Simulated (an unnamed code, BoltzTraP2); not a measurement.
# Carriers in SiC (Moissanite 6H)

Wanted: the gap, valleys, effective masses and constant-relaxation-time transport of SiC (Moissanite 6H).

Calculated with the unnamed code; DFT PBEsol, scalar-relativistic, plane waves, PAW.

**Measured values to reproduce.**

“Charge spill-out and work function of few-layer graphene on SiC(0001)” (2018, arxiv:1806.04908) quotes from earlier work for SiC, 6H (bulk crystal, literature): band gap (indirect gap, experimental literature value) 3.03 eV [Literature value cited in passing in the theory part; temperature and measurement method …].

Report form: the programs' logs are mostly left out.

The database entry behind the starting cell differs from later determinations by our own check (an axis about 0.5 % long against later determinations), so it need not match the best structure at ambient conditions.

## (1) The starting structure

The structure is hexagonal, space group P6_3mc (No. 186). Conventional cell: a = 3.095 Å, b = 3.095 Å, c = 15.170 Å, α = 90.00°, β = 90.00°, γ = 120.00°. Si has 4 C at 1.90 Å nearest. Nearest to Si lie 4 C at 1.90 Å. C has 4 Si at 1.90 Å nearest. Nearest to C lie 4 Si at 1.90 Å. Nearest to C lie 4 Si at 1.90 Å. Farther neighbours are not listed.

## (2) A first look on a coarse mesh

A coarse mesh with broad smearing shows cheaply whether there is a gap and how far the cell is from rest. The later settings follow from it.

Input file input.yaml:

```yaml
crystal:
  lattice:
    - [3.095, 0.0, 0.0]
    - [-1.5475, 2.680349, 0.0]
    - [0.0, 0.0, 15.17]
  atoms:
    - { symbol: Si, position: [0.0, 0.0, 0.125] }
    - { symbol: Si, position: [0.0, 0.0, 0.625] }
    - { symbol: Si, position: [0.333333, 0.666667, 0.2917] }
    - { symbol: Si, position: [0.666667, 0.333333, 0.7917] }
    - { symbol: Si, position: [0.333333, 0.666667, 0.9583] }
    - { symbol: Si, position: [0.666667, 0.333333, 0.4583] }
    - { symbol: C, position: [0.0, 0.0, 0.0] }
    - { symbol: C, position: [0.0, 0.0, 0.5] }
    - { symbol: C, position: [0.333333, 0.666667, 0.1667] }
    - { symbol: C, position: [0.666667, 0.333333, 0.6667] }
    - { symbol: C, position: [0.333333, 0.666667, 0.8333] }
    - { symbol: C, position: [0.666667, 0.333333, 0.3333] }
kpoints:
  mp_grid: { grid: [6, 6, 2] }
hamiltonian:
  xc: pbesol
scf:
  occupations: { method: gaussian, width: 0.05 }
output:
  forces: true
  stress: true
  eigenvalues: true
```

Run with:

```console
> dft run input.yaml --threads 4 --pin off --max-ram 16384MiB --backend cpu --events-out ev --progress --plain --runs-dir out
```

Run time: 1.7 s. Hardware: 4 threads of Arm Neoverse V2, shared host; peak memory 0.39 GiB.

A gap read on the k-mesh alone can miss the band edges.

Numbers from this step:

```yaml
free_energy: -5212.1980 eV
pressure: -3.147 GPa
energy_per_atom: -434.3498 eV
volume_per_atom: 10.49 Å³
vbm_k: 0, 0, 0
cbm_k: 0, -0.5, 0
gap_on_the_ground_state_mesh: 1.914 eV
direct_gap_on_the_ground_state_mesh: 3.013 eV
```

Force by atom:

```
atom  x (eV/Å)  y (eV/Å)  z (eV/Å)   size
 Si1     0.000     0.000     0.049  0.049
 Si2     0.000     0.000     0.049  0.049
 Si3     0.000     0.000     0.029  0.029
 Si4     0.000     0.000     0.029  0.029
 Si5     0.000     0.000     0.060  0.060
 Si6     0.000     0.000     0.060  0.060
  C7     0.000     0.000    -0.149  0.149
  C8     0.000     0.000    -0.149  0.149
  C9     0.000     0.000     0.028  0.028
 C10     0.000     0.000     0.028  0.028
 C11     0.000     0.000    -0.018  0.018
 C12     0.000     0.000    -0.018  0.018
```

The cell starts stretched (-3.1 GPa), and the mesh shows a gap of 1.91 eV.

## (3) The cell as tabulated

The cell keeps its given size, so that the results do not carry the functional's error in volume. The ions relax in it.

Changes to input.yaml since step 2:

```diff
@@ -19,3 +19,3 @@
 kpoints:
-  mp_grid: { grid: [6, 6, 2] }
+  mp_grid: { grid: [12, 12, 2] }
 hamiltonian:
@@ -23,3 +23,3 @@
 scf:
-  occupations: { method: gaussian, width: 0.05 }
+  occupations: { method: gaussian, width: 0.02 }
 output:
@@ -28 +28,10 @@
   eigenvalues: true
+  populations: true
+  write_density: true
+  write_potential: true
+  elf: true
+  volumetric_format: npy
+relax:
+  adjacent_minimum: "off"
+  f_tol: 0.001
+  max_steps: 60
```

Run time: 18 s. Hardware: 4 threads; peak memory 0.49 GiB; 71 s of CPU time.

Relaxation path:

```
step  energy less that of the first step (eV)  largest force component (eV/Å)
   1                                   0.0000                          0.1432
   2                                  -0.0007                          0.0656
   3                                  -0.0009                          0.0095
   4                                  -0.0009                          0.0021
   5                                  -0.0009                          0.0000
```

Forces are held to the 12 operations that the run works with; a distortion that breaks them can't arise in this run.

Numbers from this step:

- free energy: -5212.2332 eV
- pressure: -3.156 GPa
- energy per atom: -434.3528 eV
- gap on the ground-state mesh: 1.927 eV
- direct gap on the ground-state mesh: 3.025 eV

ELF in the ac plane at fractional y = 0.000, with atoms of Si and C within 0.2 Å of it. It is the smooth field of the valence electrons, not physical close to the nuclei.

Ten even steps from '0' (0.03) to '9' (0.91), each cell a mean:
```
4578987535789875
4444443333344444
0000124555421000
0001467888764100
0013579999975310
0001234555432100
0011223444322110
2245666666666542
2225888777887522
5434443333344434
9998631000136899
2368875323578863
4578987535789875
4444443333344444
0000124555421000
0001467888764100
0013579999975310
0001234555432100
0011223444322110
2245666666666542
2225788777888522
5434443333344434
9998631000136899
2368875323578863
```
Columns run along a (3.1 Å), rows up along c (15.2 Å). Atoms in or near the plane, at fractional coordinates: Si at (0.00, 0.13), Si at (0.00, 0.63), C at (0.00, 0.00), C at (0.00, 0.50).

Valence density in the ac plane at fractional y = 0.000, with atoms of Si and C within 0.2 Å of it. It is the smooth field of the valence electrons, not physical close to the nuclei.

Values in e/Å³, 24 rows by 16 columns, each cell a mean:
```
1.4 1.4 1.3 1.0 0.7 0.5 0.4 0.3 0.3 0.3 0.4 0.5 0.7 1.0 1.3 1.4
0.3 0.3 0.3 0.3 0.3 0.3 0.2 0.2 0.2 0.2 0.2 0.3 0.3 0.3 0.3 0.3
0.1 0.1 0.1 0.1 0.1 0.2 0.2 0.3 0.3 0.3 0.2 0.2 0.1 0.1 0.1 0.1
0.1 0.1 0.1 0.1 0.2 0.3 0.5 0.6 0.6 0.6 0.5 0.3 0.2 0.1 0.1 0.1
0.1 0.1 0.1 0.2 0.3 0.4 0.6 0.7 0.8 0.7 0.6 0.4 0.3 0.2 0.1 0.1
0.1 0.1 0.1 0.1 0.2 0.2 0.3 0.3 0.4 0.3 0.3 0.2 0.2 0.1 0.1 0.1
0.1 0.1 0.1 0.1 0.2 0.2 0.2 0.2 0.2 0.2 0.2 0.2 0.2 0.1 0.1 0.1
0.2 0.3 0.3 0.3 0.4 0.4 0.4 0.4 0.4 0.4 0.4 0.4 0.4 0.3 0.3 0.3
0.1 0.1 0.3 0.4 0.5 0.5 0.5 0.4 0.4 0.4 0.5 0.5 0.5 0.4 0.3 0.1
0.3 0.3 0.3 0.3 0.3 0.3 0.2 0.2 0.2 0.2 0.2 0.3 0.3 0.3 0.3 0.3
1.0 0.9 0.7 0.5 0.3 0.2 0.1 0.1 0.1 0.1 0.1 0.2 0.3 0.5 0.7 0.9
1.7 1.7 1.5 1.1 0.7 0.4 0.3 0.2 0.2 0.2 0.3 0.4 0.7 1.1 1.5 1.7
1.4 1.4 1.3 1.0 0.7 0.5 0.4 0.3 0.3 0.3 0.4 0.5 0.7 1.0 1.3 1.4
0.3 0.3 0.3 0.3 0.3 0.3 0.2 0.2 0.2 0.2 0.2 0.3 0.3 0.3 0.3 0.3
0.1 0.1 0.1 0.1 0.1 0.2 0.2 0.3 0.3 0.3 0.2 0.2 0.1 0.1 0.1 0.1
0.1 0.1 0.1 0.1 0.2 0.3 0.5 0.6 0.6 0.6 0.5 0.3 0.2 0.1 0.1 0.1
0.1 0.1 0.1 0.2 0.3 0.4 0.6 0.7 0.8 0.7 0.6 0.4 0.3 0.2 0.1 0.1
0.1 0.1 0.1 0.1 0.2 0.2 0.3 0.3 0.4 0.3 0.3 0.2 0.2 0.1 0.1 0.1
0.1 0.1 0.1 0.1 0.2 0.2 0.2 0.2 0.2 0.2 0.2 0.2 0.2 0.1 0.1 0.1
0.2 0.3 0.3 0.3 0.4 0.4 0.4 0.4 0.4 0.4 0.4 0.4 0.4 0.3 0.3 0.3
0.1 0.1 0.3 0.4 0.5 0.5 0.5 0.4 0.4 0.4 0.5 0.5 0.5 0.4 0.3 0.1
0.3 0.3 0.3 0.3 0.3 0.3 0.2 0.2 0.2 0.2 0.2 0.3 0.3 0.3 0.3 0.3
1.0 0.9 0.7 0.5 0.3 0.2 0.1 0.1 0.1 0.1 0.1 0.2 0.3 0.5 0.7 0.9
1.7 1.7 1.5 1.1 0.7 0.4 0.3 0.2 0.2 0.2 0.3 0.4 0.7 1.1 1.5 1.7
```
Columns run along a (3.1 Å), rows up along c (15.2 Å). Atoms in or near the plane, at fractional coordinates: Si at (0.00, 0.13), Si at (0.00, 0.63), C at (0.00, 0.00), C at (0.00, 0.50).

Electrostatic potential energy in the ac plane at fractional y = 0.000, with atoms of Si and C within 0.2 Å of it. With pseudopotentials it is smooth inside the atoms' cores, unlike the true potential.

Values in eV, 24 rows by 16 columns, each cell a mean:
```
-33 -30 -18  -2   5   5   4   1   0   1   3   5   5  -2 -18 -30
 10  10  10  10   9   7   5   3   2   3   5   7   9  10  10  10
 13  13  13  13  12  11  10  10   9  10  10  11  12  13  13  13
 13  13  13  12  11  10   8   7   6   7   8  10  11  12  13  13
 12  12  11  10   8   6   3   1   0   1   3   6   8  10  11  12
 11  11  11  10   9   7   5   4   3   4   5   7   9  10  11  11
 10  10  10  11  11  11  11  10  10  10  11  11  11  11  10  10
-10  -9  -4   2   7   9   9   9   9   9   9   9   7   2  -4  -9
-48 -47 -41 -26  -7   3   7   9   9   9   7   3  -7 -26 -41 -47
-40 -39 -31 -18  -3   5   9  11  11  11   9   5  -3 -18 -31 -39
 -6  -3   1   6   8  10  11  12  12  12  11  10   8   6   1  -3
-45 -43 -31  -8   6   9   9   9   9   9   9   9   6  -8 -31 -43
-33 -30 -18  -2   5   5   3   1   0   1   4   5   5  -2 -18 -30
 10  10  10  10   9   7   5   3   2   3   5   7   9  10  10  10
 13  13  13  13  12  11  10  10   9  10  10  11  12  13  13  13
 13  13  13  12  11  10   8   7   6   7   8  10  11  12  13  13
 12  12  11  10   8   6   3   1   0   1   3   6   8  10  11  12
 11  11  11  10   9   7   5   4   3   4   5   7   9  10  11  11
 10  10  10  11  11  11  11  10  10  10  11  11  11  11  10  10
-10  -9  -4   2   7   9   9   9   9   9   9   9   7   2  -4  -9
-48 -47 -41 -26  -7   3   7   9   9   9   7   3  -7 -26 -41 -47
-40 -39 -31 -18  -3   5   9  11  11  11   9   5  -3 -18 -31 -39
 -6  -3   1   6   8  10  11  12  12  12  11  10   8   6   1  -3
-45 -43 -31  -8   6   9   9   9   9   9   9   9   6  -8 -31 -43
```
Columns run along a (3.1 Å; values clipped at the 3rd and 97th percentile), rows up along c (15.2 Å). Atoms in or near the plane, at fractional coordinates: Si at (0.00, 0.13), Si at (0.00, 0.63), C at (0.00, 0.00), C at (0.00, 0.50).

## (4) Band mesh and path

Transport needs the bands over the whole zone. They are solved at fixed density on 18×18×4 points, with empty bands.

Input file input.yaml:

```yaml
crystal:
  lattice:
    - [3.0950002167, 0.0, 0.0]
    - [-1.5475001083, 2.6803488124, 0.0]
    - [0.0, 0.0, 15.17]
  atoms:
    - { symbol: Si, position: [0.0, 0.0, 0.1250583494] }
    - { symbol: Si, position: [0.0, 0.0, 0.6250583494] }
    - { symbol: Si, position: [0.3333333333, 0.6666666667, 0.2918384344] }
    - { symbol: Si, position: [0.6666666667, 0.3333333333, 0.7918384344] }
    - { symbol: Si, position: [0.3333333333, 0.6666666667, 0.9583279452] }
    - { symbol: Si, position: [0.6666666667, 0.3333333333, 0.4583279452] }
    - { symbol: C, position: [0.0, 0.0, -0.0003377884] }
    - { symbol: C, position: [0.0, 0.0, 0.4996622116] }
    - { symbol: C, position: [0.3333333333, 0.6666666667, 0.1668127793] }
    - { symbol: C, position: [0.6666666667, 0.3333333333, 0.6668127793] }
    - { symbol: C, position: [0.3333333333, 0.6666666667, 0.83330028] }
    - { symbol: C, position: [0.6666666667, 0.3333333333, 0.33330028] }
kpoints:
  mp_grid: { grid: [12, 12, 2] }
  band_path:
    path:
      - [[0.0, 0.0, 0.0], [0.5, 0.0, 0.0], [0.33333333, 0.33333333, 0.0], [0.0, 0.0, 0.0], [0.0, 0.0, 0.5], [0.5, 0.0, 0.5], [0.33333333, 0.33333333, 0.5], [0.0, 0.0, 0.5]]
      - [[0.5, 0.0, 0.5], [0.5, 0.0, 0.0]]
      - [[0.33333333, 0.33333333, 0.5], [0.33333333, 0.33333333, 0.0]]
    npoints: 8
hamiltonian:
  xc: pbesol
scf:
  occupations: { method: gaussian, width: 0.01 }
  n_extra_bands: 18
output:
  eigenvalues: true
  boltztrap: { nscf_kmesh: [18, 18, 4] }
checkpoint:
  read: start.run
  write: ck
  compress: false
  write_wavefunctions: false
  write_every: 100000
```

It took 20 s on 4 threads; peak memory 0.6 GiB.

This step gave:

```
free energy : -5212.2333 eV
```

The electronic bands at the labelled points (eV, zero at the Fermi level of the run; v1 is the highest filled band, c1 the lowest empty one):

```
    point     v4     v3     v2     v1    c1    c2    c3    c4
        Γ  -1.27  -0.99  -0.96  -0.96  4.02  4.19  4.59  5.10
  halfway  -2.11  -2.08  -1.67  -1.49  2.57  2.81  3.27  3.90
        M  -2.77  -2.75  -2.62  -2.06  0.96  1.14  2.11  2.81
  halfway  -3.39  -3.18  -2.96  -2.73  1.78  2.46  3.43  3.85
        K  -4.12  -3.17  -3.02  -3.02  2.40  2.40  2.69  4.01
  halfway  -2.74  -2.70  -2.26  -1.68  3.72  3.79  3.89  3.96
        Γ  -1.27  -0.99  -0.96  -0.96  4.02  4.19  4.59  5.10
  halfway  -1.17  -1.17  -0.99  -0.99  4.03  4.15  4.67  5.00
        A  -1.06  -1.06  -1.06  -1.06  4.08  4.08  4.83  4.83
  halfway  -1.96  -1.96  -1.67  -1.67  2.68  2.68  3.62  3.62
        L  -2.67  -2.67  -2.27  -2.27  1.00  1.00  2.34  2.34
  halfway  -3.63  -3.63  -2.62  -2.62  2.15  2.15  3.40  3.40
        H  -3.59  -3.59  -3.22  -3.22  2.60  2.60  3.27  3.27
  halfway  -2.92  -2.92  -1.80  -1.80  3.65  3.65  4.05  4.05
        A  -1.06  -1.06  -1.06  -1.06  4.08  4.08  4.83  4.83
jump to L  -2.67  -2.67  -2.27  -2.27  1.00  1.00  2.34  2.34
  halfway  -2.96  -2.60  -2.49  -2.12  0.96  1.09  2.18  2.58
        M  -2.77  -2.75  -2.62  -2.06  0.96  1.14  2.11  2.81
jump to H  -3.59  -3.59  -3.22  -3.22  2.60  2.60  3.27  3.27
  halfway  -3.94  -3.29  -3.11  -3.11  2.49  2.49  2.85  3.76
        K  -4.12  -3.17  -3.02  -3.02  2.40  2.40  2.69  4.01
```

On this path the gap is indirect, 1.92 eV, with the valence top at Γ and the conduction bottom between L and M. The least direct gap is 3.03 eV.

## (5) Locating the extrema

An extremum need not lie on a mesh point. Small steps around each candidate give slope and curvature, and a Newton step moves towards the true extremum.

input.yaml, the sections that differ from step 4:

```yaml
kpoints:
  mp_grid: { grid: [12, 12, 2] }
output:
  eigenvalues: true
  eigenstates:
    kpoints:
      - [0.0, -0.5, 0.25]
      - [0.025502639, -0.512751319, 0.25]
      - [0.0, -0.477914067, 0.25]
      - [0.0, -0.5, 0.375]
      - [0.018033089, -0.493399431, 0.25]
      - [0.018033089, -0.524633657, 0.25]
      - [0.018033089, -0.509016544, 0.338388348]
      - [0.018033089, -0.509016544, 0.161611652]
      - [0.0, -0.484382887, 0.338388348]
      - [0.0, -0.484382887, 0.161611652]
      - [-0.025502639, -0.487248681, 0.25]
      - [0.0, -0.522085933, 0.25]
      - [0.0, -0.5, 0.125]
      - [-0.018033089, -0.506600569, 0.25]
      - [-0.018033089, -0.475366343, 0.25]
      - [-0.018033089, -0.490983456, 0.161611652]
      - [-0.018033089, -0.490983456, 0.338388348]
      - [0.0, -0.515617113, 0.161611652]
      - [0.0, -0.515617113, 0.338388348]
# crystal, hamiltonian, scf, checkpoint: as in step 4
```

Wall time 6.7 s (4 threads); peak memory 0.47 GiB.

## (6) Locating the extrema

input.yaml, the sections that differ from step 5:

```yaml
output:
  eigenvalues: true
  eigenstates:
    kpoints:
      - [0.0, -0.5, 0.223791148]
      - [0.00850088, -0.50425044, 0.223791148]
      - [0.0, -0.492638022, 0.223791148]
      - [0.0, -0.5, 0.265457814]
      - [0.00601103, -0.49779981, 0.223791148]
      - [0.00601103, -0.508211219, 0.223791148]
      - [0.00601103, -0.503005515, 0.25325393]
      - [0.00601103, -0.503005515, 0.194328365]
      - [0.0, -0.494794296, 0.25325393]
      - [0.0, -0.494794296, 0.194328365]
      - [-0.00850088, -0.49574956, 0.223791148]
      - [0.0, -0.507361978, 0.223791148]
      - [0.0, -0.5, 0.182124481]
      - [-0.00601103, -0.50220019, 0.223791148]
      - [-0.00601103, -0.491788781, 0.223791148]
      - [-0.00601103, -0.496994485, 0.194328365]
      - [-0.00601103, -0.496994485, 0.25325393]
      - [0.0, -0.505205704, 0.194328365]
      - [0.0, -0.505205704, 0.25325393]
# crystal, kpoints, hamiltonian, scf, checkpoint: as in step 5
```

Run time: 6.2 s. Hardware: 4 threads; peak memory 0.48 GiB.

## (7) Curvature at the band edges

Central differences along 13 directions give the curvature at each extremum. Two step lengths are used, which the caption names.

input.yaml, the sections that differ from step 6:

```yaml
output:
  eigenvalues: true
  eigenstates:
    kpoints:
      - [0.0, -0.5, 0.241761712]
      - [0.003940677, -0.501970338, 0.241761712]
      - [0.0, -0.496587274, 0.241761712]
      - [0.0, -0.5, 0.261076756]
      - [0.002786479, -0.498980078, 0.241761712]
      - [0.002786479, -0.503806401, 0.241761712]
      - [0.002786479, -0.50139324, 0.25541951]
      - [0.002786479, -0.50139324, 0.228103913]
      [... 98 more points cut here ...]
# crystal, kpoints, hamiltonian, scf, checkpoint: as in step 6
```

The job ended after 15 s (4 threads; peak memory 0.57 GiB).

Numbers from this step:

```yaml
gap: 1.919 eV
least_direct_gap_at_the_extrema: 3.068 eV
```

Principal masses from central differences at 0.008 and 0.03 1/Å; none where several bands meet, where no mass tensor could be fitted or where the gap at the point is too small for a parabola. Band extrema:

```
      band          point  k1    k2      k3  valleys in the zone  degeneracy  E - E_VBM (eV)  direct gap there (eV)  m1 (m_e)  m2 (m_e)  m3 (m_e)  DOS mass of one valley (m_e)  conductivity mass (m_e)  non-parabolicity (1/eV)
conduction  (0,-0.5,0.24)   0  -0.5  0.2418                    6           1           1.919                  3.068     0.234     0.743      1.47                         0.635                    0.476                        -
   valence              Γ   0     0       0                    1           2               0                  4.981         -         -         -                             -                        -                        -
```

Cartesian directions of the cell; blank where a level close by bends the branch within the step. Directional masses, by row:

```
      band          point  branch from the edge  offset from the edge (eV)  m along 100 (m_e)  m along 010 (m_e)  m along 001 (m_e)  m along 110 (m_e)  m along 101 (m_e)  m along 011 (m_e)  m along 111 (m_e)
conduction  (0,-0.5,0.24)                     1                          0              0.234              0.742               1.47              0.355              0.403              0.985              0.477
   valence              Γ                     1                          0                  -                  -               1.69                  -                  -                  -                  -
   valence              Γ                     2                          0              0.302              0.302               1.69              0.302              0.511              0.511              0.416
   valence              Γ                     3                     0.0253               1.42               1.42              0.201               1.44              0.352              0.352              0.471
```

The refined gap is 1.919 eV, 8 meV under the value on the ground-state mesh, which misses an extremum.

(Continued in part 2 of 3.)

[Launcher and loader lines and one remark on files are left out of these logs.]

[Logs are printed without paths, hosts, clocks, repeated set-up lines and the standing remarks that a program may print on its own settings, such as how far it seeks lower states.]

[Hosts, paths, dates, database ids (printed as entryN), source tags and the programs' standing remarks are cut or masked in the printed files.]
